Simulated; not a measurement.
System: CaF2 (Fluorite).

```xyz
3
Lattice="0.0000 2.7310 2.7310 2.7310 0.0000 2.7310 2.7310 2.7310 0.0000" Properties=species:S:1:pos:R:3 pbc="T T T"
Ca    0.0000    0.0000    0.0000
F     1.3655    1.3655    1.3655
F     4.0965    4.0965    4.0965
```

The cell and positions come from the Crystallography Open Database and are kept as given unless a step says otherwise. PAW set soft_2, made with PBE.

Gaps computed with an electronic-structure code without a self-energy: LDA 6.93 eV, PBE 7.30 eV, PBE0 10.13 eV and DDH-PBE0 12.34 eV.

Q: Estimate the G0W0@PBE gap with 6×6×6 mesh, 261 empty bands, screening to 200 eV, default PAW files.

About 10.52 eV: on its mesh the run moves the gap from 7.30 eV by +3.22 eV. Among the scalar-relativistic levels given, PBE0 is nearest (−0.39 eV). Bands and cutoff are finite, so the gap is not at the basis limit. The miss can reach some tenths of an eV and take either sign; the mesh is an error of its own.

Wall times in the study that this comes from, which may hold more runs than are used here (CaF2, 3 atoms, cutoff 420 eV), all on 1 × NVIDIA H100 80GB HBM3 (shared by up to 6 runs) with 3 threads of AMD EPYC 7R13 (Zen 3), shared host:

| run | level | k-mesh | empty bands | screening cutoff | frequencies | wall time |
| --- | --- | --- | --- | --- | --- | --- |
| SCF and bands | PBE | 8×8×8 | – | – | – | 4.5 s |
| G0W0 | PBE | 6×6×6 | 261 | 200 eV | contour deformation | 12 s |
| SCF and bands | PBE0 | 6×6×6 | – | – | – | 14 s |
| SCF and bands | LDA | 8×8×8 | – | – | – | 5.6 s |
| SCF and bands | dielectric-dependent PBE0 | 6×6×6 | – | – | – | 15 s |

[Paths, hosts, dates, memory and timing lines, banners, echoed tables and standing remarks are left out of the program output.]

[Logs are printed without paths, hosts, clocks, repeated set-up lines and the standing remarks that a program may print on its own settings, such as how far it seeks lower states.]

[Runs of the session that timed out or met a known fault of the program may be left out.]

[Cells called generated may have been cut or substituted from an entry of the Crystallography Open Database or the Materials Project.]

[Hosts, paths, dates, database ids (printed as entryN), source tags and the programs' standing remarks are cut or masked in the printed files.]
